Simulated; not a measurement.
# H_i (bond centre, by S) (+1) in a 48-atom cell of Cs2S (Pnma), part 2 of 2

Wanted: the geometry of H_i (bond centre, by S) at charge +1 in Cs2S (Pnma), and the states that it brings. We take a cell of 48 host atoms with 1 H put in.

Plane-wave PAW DFT, LDA; relaxation and single points of a defect supercell at fixed charge in a uniform background.

So far: Starting point; Geometry, LDA.

## (3) Levels and charges at this geometry

Level of this step: plane-wave PAW DFT, LDA; single point of a charged defect supercell on the structure relaxed with LDA.

This run also reports how far each state near the gap is spread.

qp1.point/input.yaml

```yaml
crystal:
  checkpoint: "../qp1.relax_smeared.run"
  host: checkpoint
total_charge: 1
basis:
  ecutwfc: 420
  xc_grid: 2
hamiltonian:
  xc: lda
kpoints:
  mp_grid: { grid: [1, 1, 1] }
scf:
  occupations: { method: fermi_dirac, width: 0.01 }
  max_iter: 80
output:
  forces: true
  eigenvalues: true
  charged_corrections:
    epsilon: [4.33, 4.3, 4.49]
    static_epsilon: [10.42, 9.76, 9.45]
    defect_position: [0.256961, 0.48465, 0.477689]
  eigenstates: { localisation: true }
  populations: true
  band_densities: [{ bands: [v1, v1] }, { bands: [c1, c1] }]
  write_density: true
  write_potential: true
  volumetric_format: npy
checkpoint:
  write: "../qp1.point.run"
  compress: false
  write_wavefunctions: false
  write_every: 100000
```

On the command line:

```sh
dft run input.yaml --threads 4 --pin off --max-ram 7536MiB --backend cpu --events-out ev --progress --plain --runs-dir out
```

Numbers of over 12 decimals in the logs are rounded to 6 here.

The program printed:

```text
[...]
crystal.checkpoint: the structure is that of <dir>, a `relax` run, at its step 15: its result, under lda at a charge of 1 e; 49 atoms read, 0 with a starting moment; no density is read with it (checkpoint.read); crystal.structure_sha256 for this input is
[...]
Crystal: 49 atoms, lattice volume = 1728.459 Å³
Basis set: ecut = 420 eV, 33831 PW (Γ), exchange–correlation on 192×192×192 points (8 copies of the dense FFT grid, shifted against one another)
Bands: 241, of which v1, the nominal top of the filled ones, is band 192 counted from 1 (191 counted from 0)
Symmetry: 1 space group operations
[...]
k-points: 1
[...]
SCF iter   1: F=—  HF=-190144.734634 eV  |F-HF|=—  |Δ(HF+E_count)|=         —  Δρ=4.58e-3  dr2=5.44e-1  ethr=1.77e-3  ⟨swp⟩=9.0  Hψ=1264  notcnv=0  defer=19
[...]
SCF iter   8: F=-190144.537777 eV  HF=-190144.537777 eV  |F-HF|=4.95e-10  |Δ(HF+E_count)|=   3.68e-8  Δρ=8.00e-7  dr2=1.50e-8  ethr=2.60e-11  ⟨swp⟩=21.0  Hψ=2570  notcnv=0
SCF 1 converged in 8 iterations: F = -190144.537777 eV  dr2 = 1.50e-8
[...]
SCF converged after 8 iterations
Free energy (F): -190144.537777 eV
[...]
Internal energy: -190144.537777 eV  (E = F + TS)
E sigma→0 (E₀):  -190144.537777 eV
Fermi energy:    6.819095 eV
[...]
--- Forces (eV/Å), atoms counted from 1 ---
  atom   1  Cs     0.00035975    -0.00086707     0.00090567
  atom   2  Cs    -0.00046976     0.00043077     0.00017279
  atom   3  Cs     0.00081257    -0.00092713     0.00107690
  [... 6 atoms left out ...]
  atom  10  Cs    -0.00046886    -0.00153399     0.00025725
  [... 1 atom left out ...]
  atom  12  Cs    -0.00025838     0.00058200     0.00007702
  [... 8 atoms left out ...]
  atom  21  Cs    -0.00032495    -0.00000498    -0.00032685
  [... 6 atoms left out ...]
  atom  28  Cs    -0.00020651     0.00066060    -0.00239279
  [... 1 atom left out ...]
  atom  30  Cs    -0.00005941     0.00012299    -0.00166427
  [... 7 atoms left out ...]
  atom  38  S     -0.00065831     0.00024432    -0.00368244
  [... 6 atoms left out ...]
  atom  45  S      0.00091875    -0.00015271    -0.00225002
  [... 3 atoms left out ...]
  atom  49  H      0.00230992     0.00015749     0.00326685
  max |Σ_I F_I| component: 5.67e-6 eV/Å
[...]
F Makov-Payne    = n/a  (the rows are of the electrons' constant alone; dft place-levels tells what screens the charge)
[...]
--- Band table (eV) ---
[...]
--- Löwdin populations: 49 sites ---
  site symbol       q [e]
     0     Cs      8.2164
     1     Cs      8.2220
     2     Cs      8.2164
  [... 6 atoms left out ...]
     9     Cs      8.2197
  [... 1 atom left out ...]
    11     Cs      8.2196
  [... 8 atoms left out ...]
    20     Cs      8.2212
  [... 6 atoms left out ...]
    27     Cs      8.2181
  [... 1 atom left out ...]
    29     Cs      8.2098
  [... 7 atoms left out ...]
    37      S      6.7179
  [... 6 atoms left out ...]
    44      S      7.2098
  [... 3 atoms left out ...]
    48      H      0.9136
  spilling = 0.013012 (of n_electrons = 384.000000)
--- Band densities, each state counted as filled ---
  window                                       electrons  max residual (eV)  cut levels
  bands: [v1, v1]                               2.000000             2.7e-9           0
  bands: [c1, c1]                               2.000000             2.1e-4           0
```

Run time: 14 s. Hardware: 4 threads of Intel Xeon Platinum 8375C at 2.90GHz (Ice Lake), shared host; peak memory 1.7 GiB.

From eigenstates.tsv, first k-point; energies on the run's zero. The participation number counts the atoms that a state is spread over, of 49; bands count from 0.

```csv
spin,band,energy (eV),occupation,participation,largest share on,share
both,186,5.650,2.00,14.9,S39,0.15
both,187,5.683,2.00,13.8,S46,0.15
both,188,5.692,2.00,9.7,S37,0.21
both,189,5.705,2.00,12.4,S46,0.15
both,190,5.718,2.00,11.3,S41,0.17
both,191,5.745,2.00,17.0,S40,0.10
both,192,7.892,0.00,27.1,H49,0.09
both,193,8.117,0.00,38.6,Cs1,0.05
both,194,8.554,0.00,26.2,S38,0.10
both,195,8.727,0.00,23.8,Cs6,0.11
both,196,8.933,0.00,31.8,Cs3,0.07
```

Under LDA at the zone centre alone, the highest filled state is spread over 17 of 49 atoms, and the lowest empty one, 2.15 eV above it, is spread over 27 of 49 atoms.

Valence electrons by atom (Löwdin), nearest atoms first, with the excess over far atoms of the same element, which can also hold differences between inequivalent host sites (the log counts sites from 0):

```csv
atom,distance from the centre (Å),electrons,excess
S38,1.22,6.718,-0.505
H49,1.35,0.914,-
Cs21,2.13,8.221,0.000
Cs3,3.50,8.216,-0.005
Cs1,3.51,8.216,-0.005
Cs10,3.66,8.220,-0.001
Cs12,3.67,8.220,-0.001
S45,3.83,7.210,-0.014
```

Smooth density of the highest filled band in the ab plane at fractional z = 0.478, through the centre, with atoms of Cs and S within 0.45 Å of it.

Ten even steps from '0' (0.00 × 1e-2 Å⁻³) to '9' (3.84 × 1e-2 Å⁻³), each cell a mean:
```
0001221000000000000000000000000000000000
0002694011000000000000000000000000000000
0001353000000000000000000000000000000000
0000000000000000000000000000000000000000
0000000000000000000000000000000000000000
0000000000000000000000000000000000000000
0000000000000000000000000000000000000000
0000000000000000000000000000000000000000
0000000000000000000000000000000000000000
0000000000000000000000000000000000000000
0000000000000000000000000000000000000000
0000000000000000000000000000000000000000
0000000000000000000000013420000000000000
0000000000000000000000127950000000000000
0000000000000000000000013420000000000000
0000000000000000000000000000000000000000
0000000000000000000000000000000000000000
0000000000000000000000000000000000000000
0000000000000000000000000000000000000000
0000000000000000000000000000000000000000
0000000000000000000000000000000000000000
0000000000000000000000000000001110000000
0000000000000000000000000000000100000000
0000000000000000000000000000000000000000
```
Columns run along a (14.0 Å), rows up along b (14.0 Å). Atoms in or near the plane, at fractional coordinates: Cs at (0.15, 0.36), Cs at (0.66, 0.86), S at (0.18, 0.93), S at (0.68, 0.44), S at (0.32, 0.56), S at (0.82, 0.06).

Smooth density of the lowest empty band in the ab plane at fractional z = 0.478, through the centre, with atoms of Cs and S within 0.45 Å of it.

Ten steps, logarithmic in the rise over the least value, from '0' (0.00 × 1e-2 Å⁻³) to '9' (4.79 × 1e-2 Å⁻³), each cell a mean:
```
1000000000000000001122332211110000112221
1000121000000000000122221001001122233221
0000122210000000000122210232210223333211
0000001100001111112233320233310122222100
0000000000133445444444332111100111110000
0000000013456666666554433222111110000000
0011112245677777766554333333322100000000
0001223456677776666531101223322100000000
0001234456666544443213431012211000000000
0012334444443664111024431000000000000000
1122333321467997300000100000000000000000
1222222201578985212221000000000000000111
2222211000123455554432100111100000000011
2222012201346777765432100112100000000001
3331023321355667665431000122100000000012
3332112330234455543210000000000000000123
4443210110012222100000000000000112223334
4443322110000000000000000000001233344444
3333332221100000000000000000112233444444
1101122222100000000000011111111122333433
1231011211000000000000012221100000112221
1332000000000000000000122221001333200110
0000000000000000000011233321002333300110
1000000000000000011122333322100112100111
```
Columns run along a (14.0 Å), rows up along b (14.0 Å). Atoms in or near the plane, at fractional coordinates: Cs at (0.15, 0.36), Cs at (0.66, 0.86), S at (0.18, 0.93), S at (0.68, 0.44), S at (0.32, 0.56), S at (0.82, 0.06).

Valence density in the ab plane at fractional z = 0.478, through the centre, with atoms of Cs and S within 0.45 Å of it. It is the smooth field of the valence electrons, not physical close to the nuclei.

Ten even steps from '0' (0.0 e/Å³) to '9' (1.1 e/Å³), each cell a mean:
```
0001378852100000000000000011111222100000
0002697794100000000000002478641000000000
0001489973100000111000014985894100001221
1000123321000000000000014896894100012332
0000000000000000000000001367641000000110
0000000000000000000000000011100000000000
0000000000000000000001000000000000000000
0100000000000000001245421000023442100000
2331000000122210001489852000258996200001
3432100002588852101357641000148996300001
1211000013894784100012110000013442100000
0000000002588973100000001222110000000000
0000011111124431000000024788521000000000
0001367752100000000000137979841000000000
0003895696200000011000024798621000001100
0002795697200000112100001232110000000000
0001367763100000011100000000000000000000
0000001110000000000000000000000000000000
0000000000000000000000000000000000000000
4431000012454210000001100000000000000012
9974100026999620000123321000011332100126
7863100025899620000134431000126998621125
2321000002343210000012210000138848841001
0000112211000000000000000000025898520000
```
Columns run along a (14.0 Å), rows up along b (14.0 Å). Atoms in or near the plane, at fractional coordinates: Cs at (0.15, 0.36), Cs at (0.66, 0.86), S at (0.18, 0.93), S at (0.68, 0.44), S at (0.32, 0.56), S at (0.82, 0.06).

From the caveats of place-levels on the LDA run of this state at the zone centre alone, each cut to its opening words:

- charge +1: it parts from the run at its places by a charge that spreads by about 2.9 Å along one vector (1.5 Å or more is wide), by its potential at epsilon [4.33, 4.3, [...]
- charge +1: its only k-point is the zone centre, where a defect's energies can be off by tenths of an eV or more
- charge +1: its displacements don't fall off away from the defect: farther atoms stand 0.058 Å off the host's places

## (4) Summary of results

```json
{
 "charge": "+1",
 "total moment": "none, the run has no spin polarisation",
 "energy gained in the first finished relaxation of this state as set up": "0.91 eV, from the start as set up",
 "largest displacement from the places given at the start": "1.35 Å",
 "neighbours of H49": "S 1.37, Cs 2.98, Cs 2.98, Cs 3.00, S 3.32, Cs 3.52, Cs 3.58 Å",
 "highest filled state at the first k-point": "spread over 17 of 49 atoms",
 "lowest empty state at the first k-point": "2.15 eV above it, spread over 27 of 49 atoms"
}
```

At charge +1 the cell relaxes by 0.91 eV from its start (a figure that depends in part on that start) in its first finished relaxation; after the last one (LDA) atoms stand up to 1.35 Å from the places given at the start; at the first k-point the highest filled state is spread over 17 of 49 atoms and the lowest empty one lies 2.15 eV above it. place-levels (LDA) holds charge +1 at 0 μB. The energy fell by 0.909 eV from the randomly displaced start; against the sites as typed, H49 ends farthest off, by 1.35 Å, once the mean shift is taken out. H49 ends 1.35 Å from where it was put, so the defect's name tells the start alone. Against a neutral run at the same places, place-levels reads the difference in charge as wide (2.91 Å where it is widest against the cell, wide from 1.52 Å); the carrier so read can be that of either run. Limits: sampling at the zone centre alone can move energies of charged and open-shell states by tenths of an eV or more in cells of this size; LDA makes the gap too small and tends to spread out bound carriers; spin–orbit coupling, which can matter with heavy atoms, is left out.

[Logs are printed without paths, hosts, clocks, repeated set-up lines and the standing remarks that a program may print on its own settings, such as how far it seeks lower states.]

[Hosts, paths, dates, database ids (printed as entryN), source tags and the programs' standing remarks are cut or masked in the printed files.]

[A defect's name tells the site on which it was built; relaxed atoms can leave that site.]

[For some hosts the program warned that the k-mesh of the response run may be too coarse for force constants and the static dielectric constant; such warnings are not shown here.]
